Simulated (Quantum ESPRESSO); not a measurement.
Computed results, one entry a study.

```xyz
2
Lattice="-2.649 0.000 2.649 0.000 2.649 2.649 -2.649 2.649 0.000" Properties=species:S:1:pos:R:3 pbc="T T T" subject="ZnS (F-43m): zone-centre phonons" method="DFT LDA, scalar-relativistic, plane waves, PseudoDojo norm-conserving pseudopotentials" program="Quantum ESPRESSO 7.5" settings_of_one_run="cutoff 92 Ry, 8×8×8 k-mesh, fixed occupations, response threshold 1.00e-18, field response on, q point (0, 0, 0)" notes="The database entry behind the starting cell differs from later determinations by our own check (about 0.1 % short). These are harmonic frequencies at zero temperature: anharmonic shifts and linewidths and thermal expansion are left out." space_group_after_relaxation="F-43m" volume_per_atom="18.6 Å³" gap_on_the_k_mesh="2.12 eV" highest_optical_zone_centre_mode_no_lo_to_term="291.2 cm⁻¹" highest_mode_moved_by_the_lo_to_term="347.1 cm⁻¹" mean_high_frequency_dielectric_constant="6.35" largest_born_charge_in_size_third_of_the_trace="1.93 e" mean_static_dielectric_constant="9.02" imaginary_optical_modes_at_the_zone_centre_no_q_mesh_in_this_session="none"
Zn   -1.324    1.324    1.324
S     0.000    0.000    0.000
```

Wall times in the study that this comes from, which may hold more runs than are used here (LDA, ZnS, 2 atoms), on shared hosts:

| program | run | k-mesh | cutoff | hardware | runs | wall time |
| --- | --- | --- | --- | --- | --- | --- |
| Quantum ESPRESSO's pw.x | SCF | 6×6×6 | 92 Ry | 4 MPI ranks of Arm Neoverse V1 | 1 | 5 s |
| Quantum ESPRESSO's pw.x | cell relaxation | 8×8×8 | 110 Ry | 4 MPI ranks of Arm Neoverse V1 | 1 | 64 s |
| Quantum ESPRESSO's pw.x | SCF | 8×8×8 | 92 Ry | 4 MPI ranks of Arm Neoverse V1 | 10 | 9.8 to 18 s each |
| Quantum ESPRESSO's ph.x | phonons by linear response | 8×8×8 | 92 Ry | 4 MPI ranks of Arm Neoverse V1 | 10 | 5.1 to 5.9 min each |
| Quantum ESPRESSO's dynmat.x | zone-centre modes, IR and Raman | 8×8×8 | 92 Ry | 1 thread of Arm Neoverse V1 | 3 | 0.44 to 0.45 s each |
| Quantum ESPRESSO's dynmat.x | zone-centre modes, IR and Raman (altered settings) | 8×8×8 | 92 Ry | 1 thread of Arm Neoverse V1 | 1 | 0.44 s |

Each time is that of one step. Some steps read the files of earlier runs, which need not all be listed here.

[Host names and launcher messages were left out of these logs when they were recorded.]

[Logs are printed without paths, hosts, clocks, repeated set-up lines and the standing remarks that a program may print on its own settings, such as how far it seeks lower states.]

[Hosts, paths, dates, database ids (printed as entryN), source tags and the programs' standing remarks are cut or masked in the printed files.]
